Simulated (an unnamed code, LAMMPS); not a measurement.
# Elastic response of glassy 53P2O5-24SrO-24Li2O (mol %) (83 atoms): runs compared

How stiff is glassy 53P2O5-24SrO-24Li2O (mol %) (83 atoms), and how do its levels respond to strain?

Computed with the unnamed code: Kohn-Sham DFT, PBE, PAW (set soft_2), plane waves.

## Step 1: The cell as built

The cell holds 83 atoms: 18 P, 4 Sr, 8 Li and 53 O. Its edges and angles: a = 10.406 Å, b = 10.406 Å, c = 10.406 Å, α = 90.0°, β = 90.0°, γ = 90.0°. 83 atoms (18 P, 4 Sr, 8 Li, 53 O) placed at random at 2.74 g/cm³, melted at 4000 K for 10 ps at fixed volume with the Morse and Coulomb pair potential with partial charges (Pedone, Malavasi, Menziani, Cormack and Segre, J. Phys. Chem. B 110, 11780 (2006)). Quenched from 4000 K to 300 K at 20 K/ps and fixed volume, held 10 ps at zero pressure, then minimised at fixed cell.

What the set-up can't give: The quench rate of 20 K/ps is orders of magnitude faster than experiment, which tends to freeze in extra defects. The network of bonds at the start is that of the classical potential that made the cell, and needn't be the one that DFT or experiment would give. Only the Γ point is sampled.

## Step 2: The reference run

The reference is a single point at the end of the relaxation.

Every strained cell starts from the geometry of this run, and its atoms are relaxed with the cell held.

Its input, with most atom lines left out:

```yaml
crystal:
  lattice:
    - [11.04458, 0.37968, -0.8988]
    - [0.37968, 10.33887, -0.04628]
    - [-0.8988, -0.04628, 10.31399]
  atoms:
    - { symbol: P, position: [0.15231, 0.45926, 0.09157] }
    - { symbol: P, position: [0.43956, 0.05798, 0.37372] }
    - { symbol: P, position: [0.04337, 0.96585, 0.561] }
    - { symbol: P, position: [0.16636, 0.51589, 0.63026] }
    - { symbol: P, position: [0.34423, 0.81522, 0.94159] }
    - { symbol: P, position: [0.09762, 0.75947, 0.77115] }
    - { symbol: P, position: [0.7368, 0.35877, 0.28288] }
    [... atom lines 8 to 83 left out ...]
kpoints:
  mp_grid: { grid: [1, 1, 1] }
hamiltonian:
  xc: pbe
scf:
  occupations: { method: fixed }
output:
  forces: true
  stress: true
  populations: true
  dos:
    method: { smearing: { sigma: 0.15 } }
    de: 0.1
    projected: { site_lists: { Li: [Li], O: [O], P: [P], Sr: [Sr] } }
  eigenvalues: true
  write_density: true
  write_potential: true
  volumetric_format: npy
```

| Quantity | Value |
| --- | --- |
| free energy per atom | -717.4566 eV/atom |
| r.m.s. force component | 0.0123 eV/Å |
| pressure | -0.01386 GPa |

Filled and empty levels are parted by 4.11 eV (at Γ alone); a semilocal functional tends to put such gaps too low. In a disordered cell it changes from sample to sample, and tail or defect levels can set it.

## Step 3: The runs

Each row is one run, on 4 threads of Arm Neoverse V1, shared host. The free energy is the program's total, comparable only between runs with the same functional, potentials and atoms.

| run | atoms | outcome | ionic steps, all passes | free energy (eV) | time | host memory (GiB) |
| --- | --- | --- | --- | --- | --- | --- |
| Single point at the start | 83 | converged | - | -59537.853 | 12 s | 1.2 |
| Cell and atoms relaxed | 83 | converged | 85 | -59548.899 | 13 min | 1.3 |
| Single point at the relaxed geometry | 83 | converged | - | -59548.899 | 23 s | 1.4 |
| Volume -3 % | 83 | converged | 9 | -59548.807 | 2.1 min | 1.4 |
| Volume +3 % | 83 | converged | 12 | -59548.865 | 2.9 min | 1.4 |
| Volume -6 % | 83 | converged | 15 | -59548.553 | 3.2 min | 1.3 |
| Volume +6 % | 83 | converged | 16 | -59548.689 | 3.9 min | 1.4 |
| Volume -10 % | 83 | converged | 14 | -59547.836 | 3.2 min | 1.3 |
| Stretched by 1 % along x | 83 | converged | 6 | -59548.883 | 89 s | 1.4 |
| Compressed by 1 % along x | 83 | converged | 6 | -59548.875 | 85 s | 1.4 |
| Sheared by 2 % in xy | 83 | converged | 6 | -59548.877 | 84 s | 1.4 |

In some runs the program notes that the SCF threshold is loose for the stress.

## Step 4: Pressure against volume

Atoms are relaxed at each volume, in the scaled cell.

| volume change (%) | volume (Å³/atom) | energy change (meV/atom) | pressure (GPa) | largest move on relaxing (Å) | bonds | gap (eV) |
| --- | --- | --- | --- | --- | --- | --- |
| -10 | 12.664 | 12.80 | 3.46 | 0.48 | 129 | 4.17 |
| -6 | 13.227 | 4.16 | 1.65 | 0.44 | 127 | 4.08 |
| -3 | 13.649 | 1.11 | 0.81 | 0.14 | 125 | 4.14 |
| +0 | 14.071 | 0.00 | -0.01 | - | 124 | 4.11 |
| +3 | 14.493 | 0.41 | -0.54 | 0.42 | 125 | 4.11 |
| +6 | 14.915 | 2.52 | -1.05 | 0.46 | 124 | 4.06 |

## Step 5: Uniaxial strain and shear

Stress (GPa, compression positive) less that of the relaxed cell, atoms relaxed:

| strain | xx | yy | zz | xy | energy change (meV/atom) |
| --- | --- | --- | --- | --- | --- |
| stretched by 1 % along x | -0.542 | -0.148 | -0.129 | 0.024 | 0.19 |
| compressed by 1 % along x | 0.651 | 0.220 | 0.188 | -0.024 | 0.29 |
| sheared by 2 % in xy | 0.095 | -0.060 | -0.018 | -0.356 | 0.26 |

## Step 6: Findings

The bulk modulus, from the slope of pressure against ln V over the three points nearest the relaxed volume, is 22.4 GPa; between neighbouring points the slope runs 42, 27, 27, 18 and 18 GPa from the smallest volume up, without a steady fall, so no pressure derivative is given. The count of bonds runs from 124 to 129 over the series, so at some points contacts cross the cutoffs. The gap goes from 4.17 eV at the smallest volume to 4.06 eV at the largest, not monotonically (lowest 4.06, highest 4.17 eV), on the run's k-points. In the Cartesian axes of the cell, finite differences give C11 = 59.7, C12 = 18.4, C13 = 15.9 and C66 = 17.8 GPa (the shear of 2 % is the engineering strain, εxy = 0.01). The mean of C11, C12 and C13, which equals the bulk modulus in a cubic or isotropic solid, is 31.3 GPa: it lies 39 % over the bulk modulus from the volumes. For an isotropic solid C66 would equal (C11 − C12)/2 = 20.6 GPa; so small a sample needn't be isotropic, and C66 rests on one shear. With the bulk modulus and C66 as K and G, Young's modulus would be about 42 GPa and Poisson's ratio 0.19.

**Limits.** Strains are finite and relaxations stop at the force tolerance of the input, which can leave moduli too stiff; they are those of a static cell at zero temperature. Volumes are changed with the cell's shape held, so in an anisotropic solid the modulus lies over the one under free hydrostatic load. The program notes that the SCF threshold of the relaxations is loose for the stress.

The DFT runs together took 34 min of wall time.

[Logs are printed without paths, hosts, clocks, repeated set-up lines and the standing remarks that a program may print on its own settings, such as how far it seeks lower states.]

[Hosts, paths, dates, database ids (printed as entryN), source tags and the programs' standing remarks are cut or masked in the printed files.]
